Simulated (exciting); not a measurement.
Two BSE runs for the F K edge of TlF, space group Fm-3m. Run A: exciting, all-electron LAPW+lo, LDA, exchange and screened direct term (singlet BSE), 5×5×5 shifted k points, 17 conduction bands, |G+q| up to 3 bohr⁻¹, full RPA screening with nempty = 39, Lorentzian half width 0.45 eV. Run B differs in one setting: k mesh, kernel cutoff, basis, band set, screening or width.

Energy from the Kohn–Sham onset, core level to the lowest empty state found on the meshes used; one zero for both, scaled to A's maximum:

| E (eV) | A | B |
| --- | --- | --- |
| -5.0 | 0.01 | 0.00 |
| -4.5 | 0.01 | 0.00 |
| -4.0 | 0.02 | 0.00 |
| -3.5 | 0.02 | 0.01 |
| -3.0 | 0.03 | 0.01 |
| -2.5 | 0.03 | 0.01 |
| -2.0 | 0.05 | 0.01 |
| -1.5 | 0.07 | 0.02 |
| -1.0 | 0.11 | 0.03 |
| -0.5 | 0.21 | 0.07 |
| 0.0 | 0.49 | 0.35 |
| 0.5 | 0.93 | 1.47 |
| 1.0 | 0.88 | 1.22 |
| 1.5 | 0.53 | 0.38 |
| 2.0 | 0.39 | 0.29 |
| 2.5 | 0.40 | 0.50 |
| 3.0 | 0.36 | 0.35 |
| 3.5 | 0.32 | 0.28 |
| 4.0 | 0.29 | 0.28 |
| 4.5 | 0.25 | 0.37 |
| 5.0 | 0.16 | 0.12 |
| 5.5 | 0.10 | 0.07 |
| 6.0 | 0.07 | 0.04 |
| 6.5 | 0.06 | 0.03 |
| 7.0 | 0.05 | 0.02 |
| 7.5 | 0.04 | 0.02 |
| 8.0 | 0.05 | 0.02 |
| 8.5 | 0.06 | 0.03 |
| 9.0 | 0.08 | 0.05 |
| 9.5 | 0.11 | 0.11 |
| 10.0 | 0.13 | 0.11 |
| 10.5 | 0.17 | 0.14 |
| 11.0 | 0.24 | 0.19 |
| 11.5 | 0.34 | 0.47 |
| 12.0 | 0.36 | 0.34 |
| 12.5 | 0.40 | 0.45 |
| 13.0 | 0.45 | 0.56 |
| 13.5 | 0.45 | 0.54 |
| 14.0 | 0.41 | 0.44 |
| 14.5 | 0.37 | 0.39 |
| 15.0 | 0.32 | 0.37 |
| 15.5 | 0.24 | 0.22 |
| 16.0 | 0.19 | 0.15 |
| 16.5 | 0.19 | 0.19 |
| 17.0 | 0.19 | 0.21 |
| 17.5 | 0.17 | 0.17 |
| 18.0 | 0.16 | 0.14 |
| 18.5 | 0.14 | 0.13 |
| 19.0 | 0.13 | 0.10 |
| 19.5 | 0.14 | 0.16 |
| 20.0 | 0.15 | 0.12 |
| 20.5 | 0.17 | 0.14 |
| 21.0 | 0.22 | 0.25 |
| 21.5 | 0.25 | 0.33 |

Which is the likeliest?

The half width (eV) from 0.45 to 0.11. The spectrum differs from run A by 37 % r.m.s. The highest maximum lies at 0.7 eV (1.96), against 0.7 eV (1.00). Only the width of each line changes; the area stays. A table step wider than the lines misses their tops. Other settings could leave a like mark; this is the change that was made.

Measured cost of this study's runs, whether or not they are used above (exciting, LDA, LAPW, TlF, 2 atoms), on shared hosts:

| run | k-mesh | empty bands | hardware | runs | wall time |
| --- | --- | --- | --- | --- | --- |
| SCF | 4×4×4 | – | 4 MPI ranks of Intel Xeon at 2.70GHz | 2 | 24 s each |
| core-level BSE | 5×5×5 | 17 | 4 MPI ranks of Intel Xeon at 2.70GHz | 1 | 16 min |
| core-level BSE, from stored matrix elements | 5×5×5 | 17 | 4 threads of Intel Xeon at 2.70GHz | 1 | 1.7 min |

Each time is that of one step. Some steps read the files of earlier runs, which need not all be listed here.

[Hosts, paths, dates, database ids (printed as entryN), source tags and the programs' standing remarks are cut or masked in the printed files.]
